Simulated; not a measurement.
# Optical response of ZrO2 (Cubic zirconia), part 2 of 2

Wanted: where ZrO2 (Cubic zirconia) starts to absorb, how strongly, and its refractive index. The cell comes from an older database entry, whose edges can differ from later determinations, mostly by under a per cent.

DFT, PBE, plane-wave PAW, default files, scalar-relativistic, independent-particle optical response without local fields.

So far. Step 2 (Ground state and bands): There is a gap, 3.39 eV on the path, so no carriers' term is needed. The cell is left with a pressure of 6.8 GPa, as it stands unrelaxed at this level.

The database entry behind the starting cell differs from later determinations by our own check (about 0.5 % short), so it need not match the best structure at ambient conditions.

## (3) Spectrum (continued)

From ε follow the optical constants at some laser and lamp lines:

```csv
wavelength (nm),n,k,R (%),1/α
1550,2.44,0.000,17.5,over 1 mm
1064,2.46,0.000,17.7,over 1 mm
532,2.55,0.000,19.1,over 1 mm
450,2.61,0.000,19.9,over 1 mm
405,2.67,0.000,20.7,over 1 mm
365,2.77,0.000,22.0,over 1 mm
248,2.96,0.664,26.5,30 nm
```

Rows near the edge hang on the gap, which this functional as a rule makes too small, and phonon-assisted absorption is left out.

Through 1 µm of it, D65 light comes out colourless, dimmed by reflection (x = 0.315, y = 0.331; 68 % transmitted).

The f-sum over the summed bands holds 17.5 of the cell's 24 electrons outside the frozen cores, 12 of which lie in bands more than 12 eV below the Fermi level, whose transitions come at higher energies. Up to 22 eV the strength has a mean oscillator energy of 9.2 eV, close to the main peak.

## (4) Static response with local fields

A static field by perturbation theory: the induced potential is included, and the Born charges come with it.

This step: DFT, PBE, plane-wave PAW, default files, scalar-relativistic, static field response by perturbation theory with local fields.

input.yaml

```yaml
crystal:
  lattice:
    - [0.0, 2.535, 2.535]
    - [2.535, 0.0, 2.535]
    - [2.535, 2.535, 0.0]
  atoms:
    - { symbol: Zr, position: [0.0, 0.0, 0.0] }
    - { symbol: O, position: [0.75, 0.75, 0.75] }
    - { symbol: O, position: [0.25, 0.25, 0.25] }
kpoints:
  mp_grid: { grid: [8, 8, 8] }
scf:
  occupations: { method: fixed }
hamiltonian:
  xc: pbe
  pseudopotentials: { kind: paw }
dielectric: {}
```

Started as:

```bash
$ dft run input.yaml --threads 4 --pin off --max-ram 8192MiB --backend cpu --events-out ev --progress --plain --runs-dir out
```

Numbers of over 12 decimals in the logs are rounded to 6 here.

The log of the run:

```text
[...]
Crystal: 3 atoms, lattice volume = 32.581 Å³
Basis set: ecut = 420 eV, 609 PW (Γ), exchange–correlation on 48×48×48 points (8 copies of the dense FFT grid, shifted against one another)
Bands: 16, of which v1, the nominal top of the filled ones, is band 12 counted from 1 (11 counted from 0)
Symmetry: 48 space group operations
k-points: 59 of 512 (irreducible under 8 space group operations, time reversal used)
[...]
SCF iter   1: F=—  HF=-5323.802230 eV  |F-HF|=—  |Δ(HF+E_count)|=         —  Δρ=2.20e-3  dr2=1.01e-3  ethr=1.77e-3  ⟨swp⟩=4.0  Hψ=4129  notcnv=0  defer=118
[...]
SCF iter   7: F=-5323.801652 eV  HF=-5323.801652 eV  |F-HF|=3.18e-11  |Δ(HF+E_count)|=  5.55e-11  Δρ=6.56e-7  dr2=6.67e-11  ethr=1.00e-12  ⟨swp⟩=4.7  Hψ=3104  notcnv=0
SCF 1 converged in 7 iterations: F = -5323.801652 eV  dr2 = 6.67e-11
[...]
DFPT response loops at Γ: preconditioner auto → none (the input reference at scf.mixing.eps_inf says where Resta's filter doesn't serve); β = 0.50; Broyden in place of MSR1
SCF converged after 7 iterations
Free energy (F): -5323.801652 eV
[...]
Internal energy: -5323.801652 eV  (E = F + TS)
E sigma→0 (E₀):  -5323.801652 eV
Fermi energy:    12.345562 eV
[...]
--- Band table (eV; the first three rows and the last of 59) ---
  k-point 0: bands = [... 8 lower, 7.0461, 11.8101, 11.8101, 11.8101, 15.7383, 15.7383, 19.0149, 21.8531]
  k-point 1: bands = [... 8 lower, 7.4743, 11.4411, 11.5270, 11.5270, 16.0295, 16.0295, 19.4809, 21.3283]
  k-point 2: bands = [... 8 lower, 8.4798, 10.7065, 11.0337, 11.0337, 16.4479, 16.4479, 19.2558, 21.1863]
  k-point 58: bands = [... 8 lower, 9.9492, 9.9492, 10.9535, 12.1406, 16.8435, 16.9884, 18.7376, 18.7376]
--- Dielectric response (ions clamped): 1 representative field direction + reference, on 59 of 512 k-points (Σ response iterations 7) ---
  k mesh reduced under 8 symmetry operations, with k and −k counted as one. Each operation leaves every solved perturbation unchanged. A smaller set is not considered because the run solves the response to a homogeneous field
  ε∞ (high-frequency dielectric tensor):
        5.777173    -0.000000     0.000000
        0.000000     5.777173     0.000000
        0.000000    -0.000000     5.777173
  Born effective charges Z* (e; rows j = field, columns β = displacement):
    site 0:
         5.75100    0.00000   -0.00000
        -0.00000    5.75100    0.00000
         0.00000    0.00000    5.75100
    site 1:
        -2.87550   -0.00000    0.00000
         0.00000   -2.87550   -0.00000
         0.00000   -0.00000   -2.87550
    site 2:
        -2.87550   -0.00000    0.00000
         0.00000   -2.87550   -0.00000
         0.00000   -0.00000   -2.87550
  Z* charge neutrality: 3.823e-5 e pre-enforcement
  k-mesh period / interband length: 28.7 Å / 1.34 Å = 21.41 at k = (0.0000, 0.0000, 0.0000), direct gap 3.928 eV — 14 or more, which is no proof of convergence
```

Elapsed: 2.3 s, on 4 threads of AMD EPYC 9R14 (Zen 4), shared host; peak memory 0.44 GiB; 7.6 s of CPU time.

Read-outs, printed or worked out from the files:

| Property | Result |
| --- | --- |
| electronic dielectric constant ε∞, mean over x, y and z (by symmetry where fewer were run) | 5.777 |

ε∞ with local fields:

```
5.78 0.00 0.00
0.00 5.78 0.00
0.00 0.00 5.78
```

Diagonal elements. Born, by row:

```csv
atom,Z*xx (e),Z*yy (e),Z*zz (e)
Zr1,5.751,5.751,5.751
O2,-2.876,-2.876,-2.876
O3,-2.876,-2.876,-2.876
```

Mean Born charges are Zr +5.75 and O -2.88, against formal valences of +4 and -2. That of Zr exceeds its valence by 44 %, the mark of charge moving along hybridised bonds as the atoms shift.

## (5) Summary of results

```yaml
gap_on_the_path: 3.39 eV
least_direct_gap_on_the_path: 3.84 eV
electronic_dielectric_constant_eps_infinity_mean_over_x_y_and_z_by_symmetry_where_fewer_were_run_independent_particles: 5.90
absorption_onset_first_axis_alpha_over_1e4_cm_minus1_or_the_direct_gap_if_that_lies_higher: 3.85 eV
main_peak_of_im_epsilon_first_axis: 8.66 eV
centre_of_weight_of_the_strongest_loss_peak_in_the_window_first_axis: 13.5 eV
electronic_dielectric_constant_eps_infinity_mean_over_x_y_and_z_by_symmetry_where_fewer_were_run_static_response_with_local_fields: 5.78
```

What this shows: At this level (PBE, independent particles) ZrO2 has ε∞ = 5.90 (5.78 with local fields) and n = 2.44 at 1550 nm; absorption sets in near 3.9 eV, and Im ε peaks at 8.7 eV. The gap is indirect (3.39 eV), so absorption without phonons can begin only at the direct gap of 3.84 eV. Absorption passes 10⁴ cm⁻¹ from the direct gap on, 3.84 eV, in the ultraviolet, so the visible is passed. The strongest loss structure up to 22 eV has its centre of weight at 13.5 eV; a free-electron gas of the 17.5 electrons in the f-sum would put its plasmon at 27.2 eV. Distinct maxima of Im ε, read by a parabola through the highest points, lie at 5.44 eV (5.1), 8.21 eV (12), 8.66 eV (13) and 10.62 eV (4.5). The f-sum over the summed bands holds 17.5 of the cell's 24 electrons outside the frozen cores, 12 of which lie in bands more than 12 eV below the Fermi level, whose transitions come at higher energies. Up to 22 eV the strength has a mean oscillator energy of 9.2 eV, close to the main peak. Through 1 µm of it, D65 light comes out colourless, dimmed by reflection (x = 0.315, y = 0.331; 68 % transmitted). With local fields and the functional's kernel the static response is 5.78 against 5.90 for independent particles (-2 %). In the base spectrum excitons and phonon-assisted transitions are missing, and so are local fields; PBE gaps are as a rule too small, which pulls the onset down and ε∞ up. In the base run ε includes the program's bounded estimate of what the bands above those summed add.

[Logs are printed without paths, hosts, clocks, repeated set-up lines and the standing remarks that a program may print on its own settings, such as how far it seeks lower states.]

[Hosts, paths, dates, database ids (printed as entryN), source tags and the programs' standing remarks are cut or masked in the printed files.]
